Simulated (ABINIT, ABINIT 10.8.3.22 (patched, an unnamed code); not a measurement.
## Quasiparticle gap of AlP (P6_3mc) in ABINIT

Wanted: ground state, empty states, screening and self-energy for AlP (P6_3mc).

Program: ABINIT 10.8.3.22 (patched build). Level of theory: LDA and many-body steps on it, plane waves. Results are calculated unless marked as measured.

This is a report of a sequence of runs, with most program output left out.

## Step 1: The starting structure

Symmetry: P6_3mc, No. 186, hexagonal system. Conventional cell: a = 3.863 Å, b = 3.863 Å, c = 6.341 Å, α = 90.00°, β = 90.00°, γ = 120.00°. Nearest to Al lie 4 P at 2.37 to 2.38 Å. Nearest to P lie 4 Al at 2.37 to 2.38 Å. Farther neighbours are not listed.

As a file:

```cif
data_structure
_symmetry_space_group_name_H-M 'P 1'
_symmetry_Int_Tables_number 1
_cell_length_a 3.8635
_cell_length_b 3.8635
_cell_length_c 6.3414
_cell_angle_alpha 90.000
_cell_angle_beta 90.000
_cell_angle_gamma 120.000
_cell_volume 81.97
loop_
_atom_site_label
_atom_site_type_symbol
_atom_site_fract_x
_atom_site_fract_y
_atom_site_fract_z
_atom_site_occupancy
Al1 Al 0.33333 0.66667 0.00007 1
Al2 Al 0.66667 0.33333 0.50007 1
P3 P 0.33333 0.66667 0.37493 1
P4 P 0.66667 0.33333 0.87493 1
```

The cell and positions are those that the Materials Project relaxed with its own functionals (PBE, PBE+U or r2SCAN), kept fixed. This is not the form that AlP usually takes at ambient conditions.

## Step 2: Ground state

This step: ABINIT 10.8.3.22 (patched build); DFT, LDA, plane waves, norm-conserving pseudopotentials.

The ground-state density comes first.

File run.abi:

```
acell 3*1.0 Angstrom
rprim 
  3.863482788917 0.000000000021 0.000000000000
  -1.931741394477 3.345874242275 0.000000000000
  0.000000000000 0.000000000000 6.341443150000
ntypat 2
znucl 13 15
natom 4
typat 1 1 2 2
xred 
  0.333333333333 0.666666666667 0.000069000000
  0.666666666667 0.333333333333 0.500069000000
  0.333333333333 0.666666666667 0.374931000000
  0.666666666667 0.333333333333 0.874931000000
pp_dirpath "pseudos"
pseudos "Al.upf, P.upf"
ecut 18
ngkpt 6 6 4
nshiftk 1
shiftk 0 0 0
kptopt 1
chksymbreak 0
nband 14
occopt 1
tolvrs 1e-10
nstep 60
prtwf 0
optforces 0
optstress 0
indata_prefix "in"
outdata_prefix "out"
tmpdata_prefix "tmp"
```

Started as:

```bash
$ abinit run.abi > log
```

Elapsed: 17 s, on 1 MPI rank of Arm Neoverse V1, shared host; peak memory 0.07 GiB.

This step gave:

* total energy: -509.4793 eV
* gap: 1.808 eV
* k of the valence top: 0, 0, 0
* k of the conduction bottom: 0.5, 0, 0
* least direct gap: 2.257 eV

The gap is indirect, with the least direct gap 0.45 eV higher.

## Step 3: Bands along the symmetry lines

The cheap functional maps the bands first; the places of the edges decide which points the dearer methods must see.

File run.abi:

```
acell 3*1.0 Angstrom
rprim 
  3.863482788917 0.000000000021 0.000000000000
  -1.931741394477 3.345874242275 0.000000000000
  0.000000000000 0.000000000000 6.341443150000
ntypat 2
znucl 13 15
natom 4
typat 1 1 2 2
xred 
  0.333333333333 0.666666666667 0.000069000000
  0.666666666667 0.333333333333 0.500069000000
  0.333333333333 0.666666666667 0.374931000000
  0.666666666667 0.333333333333 0.874931000000
pp_dirpath "pseudos"
pseudos "Al.upf, P.upf"
ecut 18
iscf -2
irdden 1
kptopt 0
nkpt 75
kpt 
  0.00000000 0.00000000 0.00000000
  0.06250000 0.00000000 0.00000000
  0.12500000 0.00000000 0.00000000
  0.18750000 0.00000000 0.00000000
  0.25000000 0.00000000 0.00000000
  0.31250000 0.00000000 0.00000000
  0.37500000 0.00000000 0.00000000
  0.43750000 0.00000000 0.00000000
  0.50000000 0.00000000 0.00000000
  0.47916667 0.04166667 0.00000000
  0.45833333 0.08333333 0.00000000
  0.43750000 0.12500000 0.00000000
  0.41666666 0.16666666 0.00000000
  0.39583333 0.20833333 0.00000000
  0.37500000 0.25000000 0.00000000
  0.35416666 0.29166666 0.00000000
  0.33333333 0.33333333 0.00000000
  0.29166666 0.29166666 0.00000000
  0.25000000 0.25000000 0.00000000
  0.20833333 0.20833333 0.00000000
  0.16666666 0.16666666 0.00000000
  0.12500000 0.12500000 0.00000000
  0.08333333 0.08333333 0.00000000
  0.04166667 0.04166667 0.00000000
  0.00000000 0.00000000 0.00000000
  0.00000000 0.00000000 0.06250000
  0.00000000 0.00000000 0.12500000
  0.00000000 0.00000000 0.18750000
  0.00000000 0.00000000 0.25000000
  0.00000000 0.00000000 0.31250000
  0.00000000 0.00000000 0.37500000
  0.00000000 0.00000000 0.43750000
  0.00000000 0.00000000 0.50000000
  0.06250000 0.00000000 0.50000000
  0.12500000 0.00000000 0.50000000
  0.18750000 0.00000000 0.50000000
  0.25000000 0.00000000 0.50000000
  0.31250000 0.00000000 0.50000000
  0.37500000 0.00000000 0.50000000
  0.43750000 0.00000000 0.50000000
  0.50000000 0.00000000 0.50000000
  0.47916667 0.04166667 0.50000000
  0.45833333 0.08333333 0.50000000
  0.43750000 0.12500000 0.50000000
  0.41666666 0.16666666 0.50000000
  0.39583333 0.20833333 0.50000000
  0.37500000 0.25000000 0.50000000
  0.35416666 0.29166666 0.50000000
  0.33333333 0.33333333 0.50000000
  0.29166666 0.29166666 0.50000000
  0.25000000 0.25000000 0.50000000
  0.20833333 0.20833333 0.50000000
  0.16666666 0.16666666 0.50000000
  0.12500000 0.12500000 0.50000000
  0.08333333 0.08333333 0.50000000
  0.04166667 0.04166667 0.50000000
  0.00000000 0.00000000 0.50000000
  0.50000000 0.00000000 0.50000000
  0.50000000 0.00000000 0.43750000
  0.50000000 0.00000000 0.37500000
  0.50000000 0.00000000 0.31250000
  0.50000000 0.00000000 0.25000000
  0.50000000 0.00000000 0.18750000
  0.50000000 0.00000000 0.12500000
  0.50000000 0.00000000 0.06250000
  0.50000000 -0.00000000 0.00000000
  0.33333333 0.33333333 0.50000000
  0.33333333 0.33333333 0.43750000
  0.33333333 0.33333333 0.37500000
  0.33333333 0.33333333 0.31250000
  0.33333333 0.33333333 0.25000000
  0.33333333 0.33333333 0.18750000
  0.33333333 0.33333333 0.12500000
  0.33333333 0.33333333 0.06250000
  0.33333333 0.33333333 0.00000000
istwfk *1
nband 15
nbdbuf 2
tolwfr 1e-08
nstep 40
prtwf 0
prtvol 0
indata_prefix "in"
outdata_prefix "out"
tmpdata_prefix "tmp"
```

Started as:

```bash
$ abinit run.abi > log
```

The job ended after 34 s (1 MPI rank; peak memory 0.09 GiB).

This step gave:

```yaml
gap: 1.808 eV
k_of_the_valence_top: 0, 0, 0
k_of_the_conduction_bottom: 0.5, 0, 0
least_direct_gap: 2.257 eV
```

The gap is 1.808 eV, as in the run before at this level.

Electronic bands along the path, in eV, zero at the top of the highest filled band; v1 is the highest filled band, c1 the lowest empty one:

```
    point     v4     v3     v2     v1    c1    c2    c3    c4
        Γ  -0.93  -0.12   0.00   0.00  2.26  3.05  4.15  4.15
  halfway  -2.50  -1.69  -0.74  -0.45  2.52  3.97  4.36  4.91
        M  -3.54  -2.20  -2.07  -0.86  1.81  3.27  3.87  4.65
  halfway  -3.55  -2.95  -2.16  -1.75  2.66  3.43  5.02  5.29
        K  -4.15  -2.62  -2.62  -2.46  2.10  6.01  6.01  6.06
  halfway  -3.04  -2.15  -1.00  -0.89  3.61  3.92  4.49  4.58
        Γ  -0.93  -0.12   0.00   0.00  2.26  3.05  4.15  4.15
  halfway  -0.82  -0.82  -0.16  -0.16  2.47  3.73  4.26  4.26
        A  -0.51  -0.51  -0.51  -0.51  3.08  3.08  4.67  4.67
  halfway  -1.97  -1.97  -1.17  -1.17  2.91  2.91  4.68  4.68
        L  -1.67  -1.67  -1.64  -1.64  2.17  2.17  3.18  3.18
  halfway  -2.76  -2.76  -1.36  -1.36  2.75  2.75  4.18  4.18
        H  -3.49  -3.49  -1.24  -1.24  2.99  2.99  4.60  4.60
  halfway  -1.97  -1.97  -1.68  -1.68  3.55  3.55  4.82  4.82
        A  -0.51  -0.51  -0.51  -0.51  3.08  3.08  4.67  4.67
jump to L  -1.67  -1.67  -1.64  -1.64  2.17  2.17  3.18  3.18
  halfway  -2.85  -2.05  -1.55  -1.13  2.02  2.19  3.98  4.58
        M  -3.54  -2.20  -2.07  -0.86  1.81  3.27  3.87  4.65
jump to H  -3.49  -3.49  -1.24  -1.24  2.99  2.99  4.60  4.60
  halfway  -3.97  -2.83  -1.94  -1.94  2.86  4.12  4.12  5.95
        K  -4.15  -2.62  -2.62  -2.46  2.10  6.01  6.01  6.06
```

## Step 4: Empty states on the mesh, 3×3×2 mesh, 212 bands

The sums over transitions need many empty states on a uniform mesh; this step solves for them.

File run.abi:

```
acell 3*1.0 Angstrom
rprim 
  3.863482788917 0.000000000021 0.000000000000
  -1.931741394477 3.345874242275 0.000000000000
  0.000000000000 0.000000000000 6.341443150000
ntypat 2
znucl 13 15
natom 4
typat 1 1 2 2
xred 
  0.333333333333 0.666666666667 0.000069000000
  0.666666666667 0.333333333333 0.500069000000
  0.333333333333 0.666666666667 0.374931000000
  0.666666666667 0.333333333333 0.874931000000
pp_dirpath "pseudos"
pseudos "Al.upf, P.upf"
ecut 18
ngkpt 3 3 2
nshiftk 1
shiftk 0 0 0
kptopt 1
chksymbreak 0
iscf -2
irdden 1
istwfk *1
nband 212
nbdbuf 18
tolwfr 1e-09
nstep 60
prtvol 0
indata_prefix "in"
outdata_prefix "out"
tmpdata_prefix "tmp"
```

Started as:

```bash
$ abinit run.abi > log
```

The job ended after 90 s (1 MPI rank; peak memory 0.1 GiB).

Numbers from this step:

* gap: 2.102 eV
* k of the valence top: 0, 0, 0
* k of the conduction bottom: 0.3333, 0.3333, 0
* least direct gap: 2.257 eV
* k points computed: 6
* lowest point of the top converged band, above the valence top: 89.5883 eV

On this mesh the gap is 2.102 eV. The earlier step found 1.808 eV, so this mesh misses an edge.

## Step 5: Screening, 3×3×2 mesh, 194 bands, screening to 176.9 eV

The RPA dielectric matrix is built and inverted for each q.

This step: RPA screening on LDA, plane waves, norm-conserving pseudopotentials.

run.abi, as its differences from that of step 4:

```diff
@@ -22,10 +22,11 @@
 chksymbreak 0
-iscf -2
-irdden 1
 istwfk *1
-nband 212
-nbdbuf 18
-tolwfr 1e-09
-nstep 60
-prtvol 0
+occopt 1
+irdwfk 1
+optdriver 3
+nband 194
+ecuteps 6.5
+inclvkb 2
+awtr 1
+symchi 1
 indata_prefix "in"
```

Started as:

```bash
$ abinit run.abi > log
```

Elapsed: 58 s, on 1 MPI rank; peak memory 0.38 GiB.

This step gave:

```
ε∞ with local fields, on this mesh, along the program's q direction : 11.85
the same without local fields                                       : 13.56
plasma frequency                                                    : 16.41 eV
plane waves in the screening matrix                                 : 427
```

Local fields lower ε∞ by 13 %. On a Γ-centred mesh this coarse the value itself is usually too large, while a short band sum pulls it down.

## Step 6: Self-energy, 3×3×2 mesh, 194 bands, screening to 176.9 eV

The self-energy is evaluated for the states that the input lists, and the levels follow from it, in one-shot runs by the linearised quasiparticle equation.

This step: G0W0 on LDA, plane waves, norm-conserving pseudopotentials.

run.abi, as its differences from that of step 5:

```diff
@@ -25,8 +25,17 @@
 irdwfk 1
-optdriver 3
+optdriver 4
 nband 194
+gwcalctyp 0
+ecutsigx 18
+symsigma 1
+nkptgw 2
+kptgw 
+  0.0000000000 0.0000000000 0.0000000000
+  0.3333333333 0.3333333333 0.0000000000
+bdgw 
+  7 10
+  6 11
 ecuteps 6.5
-inclvkb 2
-awtr 1
-symchi 1
+irdscr 1
+ppmodel 1
 indata_prefix "in"
```

Started as:

```bash
$ abinit run.abi > log
```

Elapsed: 1.9 min, on 1 MPI rank; peak memory 0.44 GiB.

This step gave:

```
G0W0 gap on the points computed              : 3.007 eV
starting gap on the mesh                     : 2.102 eV
k of the valence top                         : 0, 0, 0
k of the conduction bottom                   : 0.3333, 0.3333, 0
Z at the valence top                         : 0.766
Z at the conduction bottom                   : 0.796
least direct G0W0 gap on the computed points : 3.237 eV
```

The gap on the mesh goes from 2.10 eV to 3.01 eV, a correction of +0.90 eV. The start differs from the 1.81 eV found before because the two sample other k points.

Limits: finite bands, cutoff and mesh; coarse k mesh. v1 is the top filled band, c1 the lowest empty one. Levels before and after the correction, in eV, zero at the valence-band top of each column:

```
           conduction bottom  valence top
Kohn-Sham               2.10         0.00
     G0W0               3.01         0.00
```

```
                           level  energy (eV)
Kohn-Sham                Γ v2-v1        0.000
Kohn-Sham                   Γ c1        2.257
Kohn-Sham                   Γ c2        3.048
Kohn-Sham  (0.333 0.333 0) v3-v2       -2.624
Kohn-Sham     (0.333 0.333 0) v1       -2.458
Kohn-Sham     (0.333 0.333 0) c1        2.102
Kohn-Sham  (0.333 0.333 0) c2-c3        6.008
     G0W0                Γ v2-v1        0.000
     G0W0                   Γ c1        3.237
     G0W0                   Γ c2        3.976
     G0W0  (0.333 0.333 0) v3-v2       -2.607
     G0W0     (0.333 0.333 0) v1       -2.476
     G0W0     (0.333 0.333 0) c1        3.007
     G0W0  (0.333 0.333 0) c2-c3        6.981
```

## Step 7: Where the time went

Times are wall times on 1 MPI rank of Arm Neoverse V1, shared host, good to a factor of about two.

```
                          step     time  share  memory (GiB)
                  ground state     17 s    5 %          0.07
bands along the symmetry lines     34 s   11 %          0.09
      empty states on the mesh     90 s   28 %           0.1
                     screening     58 s   18 %          0.38
                   self-energy  1.9 min   37 %          0.44
```

## Step 8: What came out

```json
{"LDA gap": "1.81 eV, indirect", "G0W0 gap on the mesh": "3.01 eV", "G0W0 gap over the zone (rigid shift)": "2.71 eV", "GW settings": "3×3×2 mesh, 194 bands, screening to 176.9 eV, Godby-Needs plasmon pole", "known limits": "not at the basis limit; coarse k mesh"}
```

G0W0 moves the gap on the mesh from 2.10 eV to 3.01 eV (+0.90 eV), with Z of 0.77 and 0.80 at the edges. The mesh misses the band edges by 0.29 eV in all; a rigid shift gives 2.71 eV for the zone. Local fields lower the RPA ε∞ on this mesh from 13.56 to 11.85; a Γ-centred mesh this coarse tends to raise both, most where the direct gap is narrow, while a short band sum lowers them. Only 2 of the mesh's irreducible points were corrected, so a valley elsewhere could overtake. Bands and cutoff are finite, so the gap is not at the basis limit. The miss can reach some tenths of an eV and take either sign; the mesh is an error of its own. In the G0W0 run levels were corrected at 2 k points alone, so a gap called «on the mesh» is the least over those, and an edge elsewhere would be missed. A denser mesh or path gives a starting gap of 1.81 eV: the GW mesh misses a band edge, so its gaps are not the fundamental one. The 3×3×2 mesh is coarse for this cell, which bears on the long-range parts of exchange and screening.

[Paths, hosts, dates, memory and timing lines, banners, echoed tables and standing remarks are left out of the program output.]

[Logs are printed without paths, hosts, clocks, repeated set-up lines and the standing remarks that a program may print on its own settings, such as how far it seeks lower states.]

[Runs of the session that timed out or met a known fault of the program may be left out.]

[Hosts, paths, dates, database ids (printed as entryN), source tags and the programs' standing remarks are cut or masked in the printed files.]

[G0W0 gaps are taken among the corrected bands and points alone; a level outside them can change the order at an edge.]

[Where the unnamed code stands beside ABINIT at settings called matched, ABINIT's density can come from a denser mesh and the files from another edition; pairs whose starting gaps differed by over 0.03 eV were left out, so agreement reads better than it is.]
